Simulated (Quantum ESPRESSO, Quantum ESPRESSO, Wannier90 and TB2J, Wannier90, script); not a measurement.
**TlCrS2: a test of exchange couplings that could not be completed**

Aim: exchange couplings of TlCrS2 from a Wannier model, and a test of them on the energies of other orders.

Method: PBE, plane waves, collinear spins, in Quantum ESPRESSO, Wannier90 and TB2J.

## (1) Starting point

It takes space group R3m (No. 160, trigonal). Conventional cell: a = 3.538 Å, b = 3.538 Å, c = 21.920 Å, α = 90.00°, β = 90.00°, γ = 120.00°. Nearest to Cr lie 6 S at 2.39 Å. Nearest to Tl lie 6 S at 3.16 Å and 6 Tl at 3.54 Å. S has 3 Cr at 2.39 Å and 3 Tl at 3.16 Å nearest. S has 3 Cr at 2.39 Å and 3 Tl at 3.16 Å nearest. Farther neighbours and most contacts between anions are not listed.

As a file:

```cif
data_structure
_symmetry_space_group_name_H-M 'P 1'
_symmetry_Int_Tables_number 1
_cell_length_a 7.5868
_cell_length_b 7.5868
_cell_length_c 7.5868
_cell_angle_alpha 26.967
_cell_angle_beta 26.967
_cell_angle_gamma 26.967
_cell_volume 79.21
loop_
_atom_site_label
_atom_site_type_symbol
_atom_site_fract_x
_atom_site_fract_y
_atom_site_fract_z
_atom_site_occupancy
Cr1 Cr 0.00000 0.00000 0.00000 1
Tl2 Tl 0.16670 0.16670 0.16670 1
S3 S 0.39000 0.39000 0.39000 1
S4 S 0.61000 0.61000 0.61000 1
```

The cell is taken from the Crystallography Open Database. 

## (2) Collinear state

Isotropic couplings come from the two spin channels of a collinear state, so this run has no spin–orbit coupling. It also sets the energy scale for the windows.

Starting order: parallel moments.

File scf.in:

```
&control
  calculation = 'scf', prefix = 'w', outdir = './tmp', pseudo_dir = './pseudo'
/
&system
  ibrav = 0, nat = 4, ntyp = 3
  ecutwfc = 85
  occupations = 'smearing', smearing = 'fd', degauss = 0.003675
  nbnd = 30
  nspin = 2
  starting_magnetization(1) = 0.321
/
&electrons
  conv_thr = 1e-09, mixing_beta = 0.4, mixing_mode = 'local-TF', electron_maxstep = 100
/
CELL_PARAMETERS angstrom
 1.76900000 1.02133263 7.30666667
 -1.76900000 1.02133263 7.30666667
 0.00000000 -2.04266525 7.30666667
ATOMIC_SPECIES
 Cr 1.0 Cr.upf
 Tl 1.0 Tl.upf
 S 1.0 S.upf
ATOMIC_POSITIONS crystal
 Cr 0.00000000 0.00000000 0.00000000
 Tl 0.16670000 0.16670000 0.16670000
 S 0.39000000 0.39000000 0.39000000
 S 0.61000000 0.61000000 0.61000000
K_POINTS automatic
 6 6 6 0 0 0
```

Started as:

```sh
$ OMP_NUM_THREADS=1 mpirun -n 4 pw.x -nk 4 -in scf.in > scf.out
```

What it wrote:

```text
[excerpt: banner, timings and solver notes left out]
Program PWSCF v.7.5 starts
     bravais-lattice index     =            0
     lattice parameter (alat)  =      14.3370  a.u.
     unit-cell volume          =     534.5178 (a.u.)^3
     number of atoms/cell      =            4
     number of atomic types    =            3
     number of electrons       =        39.00
     number of Kohn-Sham states=           30
     kinetic-energy cutoff     =      85.0000  Ry
     charge density cutoff     =     340.0000  Ry
     scf convergence threshold =      1.0E-09
     mixing beta               =       0.4000
     number of iterations used =            8  local-TF  mixing
     Exchange-correlation= PBE
                           (   1   4   3   4   0   0   0)
     celldm(1)=  14.337015  celldm(2)=   0.000000  celldm(3)=   0.000000
     celldm(4)=   0.000000  celldm(5)=   0.000000  celldm(6)=   0.000000
     crystal axes: (cart. coord. in units of alat)
               a(1) = (   0.233167   0.134619   0.963074 )
               a(2) = (  -0.233167   0.134619   0.963074 )
               a(3) = (   0.000000  -0.269239   0.963074 )
     reciprocal axes: (cart. coord. in units 2 pi/alat)
               b(1) = (  2.144381  1.238059  0.346114 )
               b(2) = ( -2.144381  1.238059  0.346114 )
               b(3) = (  0.000000 -2.476118  0.346114 )
     PseudoPot. # 1 for Cr read from file:
     ./pseudo/Cr.upf
     Pseudo is Norm-conserving + core correction, Zval = 14.0
     Generated using ONCVPSP code by D. R. Hamann
     PseudoPot. # 2 for Tl read from file:
     ./pseudo/Tl.upf
     Pseudo is Norm-conserving + core correction, Zval = 13.0
     Generated using ONCVPSP code by D. R. Hamann
     PseudoPot. # 3 for S  read from file:
     ./pseudo/S.upf
     Pseudo is Norm-conserving + core correction, Zval =  6.0
     Generated using ONCVPSP code by D. R. Hamann
     atomic species   valence    mass     pseudopotential
     Cr               14.00     1.00000     Cr( 1.00)
     Tl               13.00     1.00000     Tl( 1.00)
     S                 6.00     1.00000     S ( 1.00)
     Starting magnetic structure
     atomic species   magnetization
     Cr              0.321
     Tl              0.000
     S               0.000
[... cut ...]
          k =-0.0000 1.6507 0.1154 (  7095 PWs)   bands (ev):
   -59.7171 -31.0930 -31.0891 -31.0713  -3.1569  -2.4638  -1.7034  -1.3687
    -1.3178  -1.3103  -1.2845   3.3429   5.5144   6.3672   6.5450   7.0958
     8.0125   8.1507  11.3105  12.1168  12.2857  12.7068  13.0183  13.1933
    15.1153  16.1730  16.3255  17.2395  19.5448  19.9275
          k = 1.7870 1.0317-0.2307 (  7067 PWs)   bands (ev):
   -59.7181 -31.0954 -31.0735 -31.0675  -3.7837  -2.6786  -1.6377  -1.5078
    -1.4670  -1.3128  -1.2808   2.7502   5.2183   6.6677   6.9740   7.7872
     8.7481   9.6815  11.4755  11.9781  12.3037  13.0699  13.2172  14.3934
    15.5171  16.4925  17.4187  18.3688  18.9982  19.3166
          k = 1.7870 0.6190-0.1731 (  7060 PWs)   bands (ev):
   -59.7174 -31.0935 -31.0838 -31.0718  -3.3352  -2.5043  -1.6143  -1.4923
    -1.3588  -1.3105  -1.2755   3.1773   5.7660   6.4616   6.5515   6.8812
     7.9184   8.7732  11.6821  12.0549  12.2331  12.5866  13.3923  13.6731
    15.0408  15.5890  17.7583  17.9034  18.3723  19.2787
          k = 0.0000 0.0000-0.5192 (  7048 PWs)   bands (ev):
   -59.7186 -31.0966 -31.0656 -31.0656  -4.0422  -2.8115  -1.5992  -1.5992
    -1.5751  -1.2660  -1.2660   2.5922   4.8127   6.9166   6.9166   9.3126
     9.3126  10.0920  11.4168  11.4168  12.1274  13.5586  13.5586  13.6493
    15.2468  17.4188  17.4188  19.2612  19.7220  19.7221
     the Fermi energy is    10.1974 ev
!    total energy              =    -343.94411395 Ry
     estimated scf accuracy    <          1.6E-10 Ry
     smearing contrib. (-TS)   =      -0.00036766 Ry
     internal energy E=F+TS    =    -343.94374629 Ry
     The total energy is F=E-TS. E is the sum of the following terms:
     one-electron contribution =    -136.64746693 Ry
     hartree contribution      =      89.97971518 Ry
     xc contribution           =     -77.69422385 Ry
     ewald contribution        =    -219.58177070 Ry
     total magnetization       =     2.98 Bohr mag/cell
     absolute magnetization    =     3.31 Bohr mag/cell
     convergence has been achieved in  13 iterations
     XML data file, charge density, pseudopotentials, collected wavefunctions
     Called by init_run:
     Called by electrons:
     Called by c_bands:
     Called by *egterg:
     Called by h_psi:
                                        0.00s GPU  (     843 calls)
     General routines
     Parallel routines
=------------------------------------------------------------------------------=
   JOB DONE.
=------------------------------------------------------------------------------=
=------------------------------------------------------------------------------=
   JOB DONE.
=------------------------------------------------------------------------------=
```

It took 6.3 min on 4 MPI ranks of Arm Neoverse V1, shared host; 25 min of CPU time.

This step gave:

- Fermi energy: 10.20 eV
- magnetization: 2.98 μB
- absolute magnetization: 3.31 μB

Spin moment in the sphere by atom:

```
atom  spin moment in the sphere (μB)
 Cr1                            2.68
 Tl2                            0.01
  S3                           -0.06
  S4                           -0.05
```

The run ends ferromagnetic, in the typed pattern.

## (3) Non-self-consistent run

This interface needs every point of a uniform mesh, without symmetry, and many empty states for the outer window.

File nscf.in:

```
&control
  calculation = 'nscf', prefix = 'w', outdir = './tmp', pseudo_dir = './pseudo', verbosity = 'low'
/
&system
  ibrav = 0, nat = 4, ntyp = 3
  ecutwfc = 85
  occupations = 'smearing', smearing = 'fd', degauss = 0.003675
  nbnd = 40
  nspin = 2
  starting_magnetization(1) = 0.321
  nosym = .true., noinv = .true.
/
&electrons
  conv_thr = 1e-09, mixing_beta = 0.4, mixing_mode = 'local-TF', electron_maxstep = 100, diago_full_acc = .true.
/
CELL_PARAMETERS angstrom
 1.76900000 1.02133263 7.30666667
 -1.76900000 1.02133263 7.30666667
 0.00000000 -2.04266525 7.30666667
ATOMIC_SPECIES
 Cr 1.0 Cr.upf
 Tl 1.0 Tl.upf
 S 1.0 S.upf
ATOMIC_POSITIONS crystal
 Cr 0.00000000 0.00000000 0.00000000
 Tl 0.16670000 0.16670000 0.16670000
 S 0.39000000 0.39000000 0.39000000
 S 0.61000000 0.61000000 0.61000000
K_POINTS crystal
64
 0.0000000000 0.0000000000 0.0000000000 0.01562500
 0.0000000000 0.0000000000 0.2500000000 0.01562500
 0.0000000000 0.0000000000 0.5000000000 0.01562500
 ... (the rest of the uniform mesh)
```

Started as:

```sh
$ OMP_NUM_THREADS=1 mpirun -n 4 pw.x -nk 4 -in nscf.in > nscf.out
```

What it wrote:

```text
[excerpt: banner, timings and solver notes left out]
[banner, memory and clock lines left out]
     bravais-lattice index     =            0
     lattice parameter (alat)  =      14.3370  a.u.
     unit-cell volume          =     534.5178 (a.u.)^3
     number of atoms/cell      =            4
     number of atomic types    =            3
     number of electrons       =        39.00
     number of Kohn-Sham states=           40
     kinetic-energy cutoff     =      85.0000  Ry
     charge density cutoff     =     340.0000  Ry
[...]
new r_m :   0.1300 (alat units)  1.8636 (a.u.) for type    3
     The potential is recalculated from file :
     ./tmp/w.save/charge-density
     Starting wfcs are   27 randomized atomic wfcs +   13 random wfcs
     Band Structure Calculation
     End of band structure calculation
     Number of k-points >= 100: set verbosity='high' to print the bands.
     the Fermi energy is    10.1213 ev
     (compare with:    10.1974 eV, computed in scf)
     XML data file, pseudopotentials, collected wavefunctions
                                        0.00s GPU  (    1829 calls)
                                        0.00s GPU  (    1829 calls)
```

It took 12 min on 4 MPI ranks.

## (4) The interface to Wannier90, spin up

Overlaps and projections are written for Wannier90; the same call with spin_component = 'down' serves the other channel.

File pw2wan.in:

```
&inputpp
  outdir = './tmp', prefix = 'w', seedname = 'w_up'
  write_mmn = .true., write_amn = .true., spin_component = 'up'
/
```

Started as:

```sh
$ OMP_NUM_THREADS=1 mpirun -n 4 pw2wannier90.x -in pw2wan.in > pw2wannier90_up.out
```

What it wrote:

```text
[excerpt: banner, timings and solver notes left out]
[banner, memory and clock lines left out]
     Reading nscf_save data
     ./tmp/w.save/
     IMPORTANT: XC functional enforced from input :
     Exchange-correlation= PBE
                           (   1   4   3   4   0   0   0)
     Any further DFT definition will be discarded
     Please, verify this is what you really want
     Reading collected, re-writing distributed wavefunctions
      Spin CASE ( up )
  Wannier mode is: standalone
  -----------------
  *** Reading nnkp
  -----------------
[...]
[... cut ...]
   -0.000000    0.000000    1.762425  1  2  1    1.000000
   -0.000000    0.000000    1.762425  1  3  1    1.000000
  Reading data about k-point neighbours
  All neighbours are found
  Opening pp-files
  *** Compute  A projections
  Number of local k points =      128
  AMN calculated
  ---------------
  *** Compute  M
  ---------------
  Number of local k points =      128
  MMN calculated
  *** Orbital terms are not computed
  *** SHC terms are not computed
  ----------------
  *** Write bands
  ----------------
  *** Plot info is not printed
  *** Parity info is not printed
  ------------
  *** Stop pp
  ------------
     Internal routines:
     Internal routines:
```

The job ended after 60 s (4 MPI ranks).

## (5) Wannier90, spin up

Wannier90 first disentangles the subspace, then fixes the gauge.

File w_up.win:

```
num_wann = 23
num_bands = 36
exclude_bands = 1-4
dis_win_max = 23.14
dis_froz_max = 12.2
dis_num_iter = 200
dis_conv_tol = 1e-7
dis_mix_ratio = 0.8
num_iter = 100
conv_tol = 1e-6
conv_window = 4
num_print_cycles = 50
guiding_centres = true
write_hr = true
write_xyz = true
begin projections
f=0.000000,0.000000,0.000000:s;d
f=0.166700,0.166700,0.166700:s;p;d
f=0.390000,0.390000,0.390000:s;p
f=0.610000,0.610000,0.610000:s;p
end projections
begin unit_cell_cart
ang
 1.76900000 1.02133263 7.30666667
 -1.76900000 1.02133263 7.30666667
 0.00000000 -2.04266525 7.30666667
end unit_cell_cart
begin atoms_frac
Cr 0.00000000 0.00000000 0.00000000
Tl 0.16670000 0.16670000 0.16670000
S 0.39000000 0.39000000 0.39000000
S 0.61000000 0.61000000 0.61000000
end atoms_frac
mp_grid = 4 4 4
begin kpoints
 0.0000000000 0.0000000000 0.0000000000
 0.0000000000 0.0000000000 0.2500000000
 0.0000000000 0.0000000000 0.5000000000
 ... (the rest of the uniform mesh)
end kpoints
```

Started as:

```sh
$ OMP_NUM_THREADS=1 mpirun -n 4 wannier90.x w_up > wannier90_up.out
```

What it wrote:

```text
[excerpt: banners, tables of k-points and intermediate centres left out]
                                    SYSTEM
                                    ------
                              Lattice Vectors (Ang)
                    a_1     1.769000   1.021333   7.306667
                    a_2    -1.769000   1.021333   7.306667
                    a_3     0.000000  -2.042665   7.306667
                   Unit Cell Volume:      79.20737  (Ang^3)
                        Reciprocal-Space Vectors (Ang^-1)
                    b_1     1.775914   1.025325   0.286642
[...]
 All done: wannier90 exiting
```

Wannier90's subspace iteration was stopped at its cap, which is common practice; the check of the interpolation is the first test of the model.

Read from the output:

```
gauge-invariant spread : 21.58 Å²
diagonal spread        : 0.06836 Å²
off-diagonal spread    : 5.932 Å²
total spread           : 27.58 Å²
```

Interpolated by postw90 (geninterp) along a path through the zone, the model misses the run's bands near the Fermi energy by 29 meV r.m.s. (97 meV at most).

[end of part 1 of 2]

[Logs and program files are shortened in this print: banners, set-up blocks, solver, clock and traceback lines can be left out without a mark of their own.]

[Logs are printed without paths, hosts, clocks, repeated set-up lines and the standing remarks that a program may print on its own settings, such as how far it seeks lower states.]

[Hosts, paths, dates, database ids (printed as entryN), source tags and the programs' standing remarks are cut or masked in the printed files.]

[Where a cell is said to come from a database of computed structures, the database is the Materials Project.]

[Lattice constants of own cells that a recipe calls measured were typed without a cited source.]
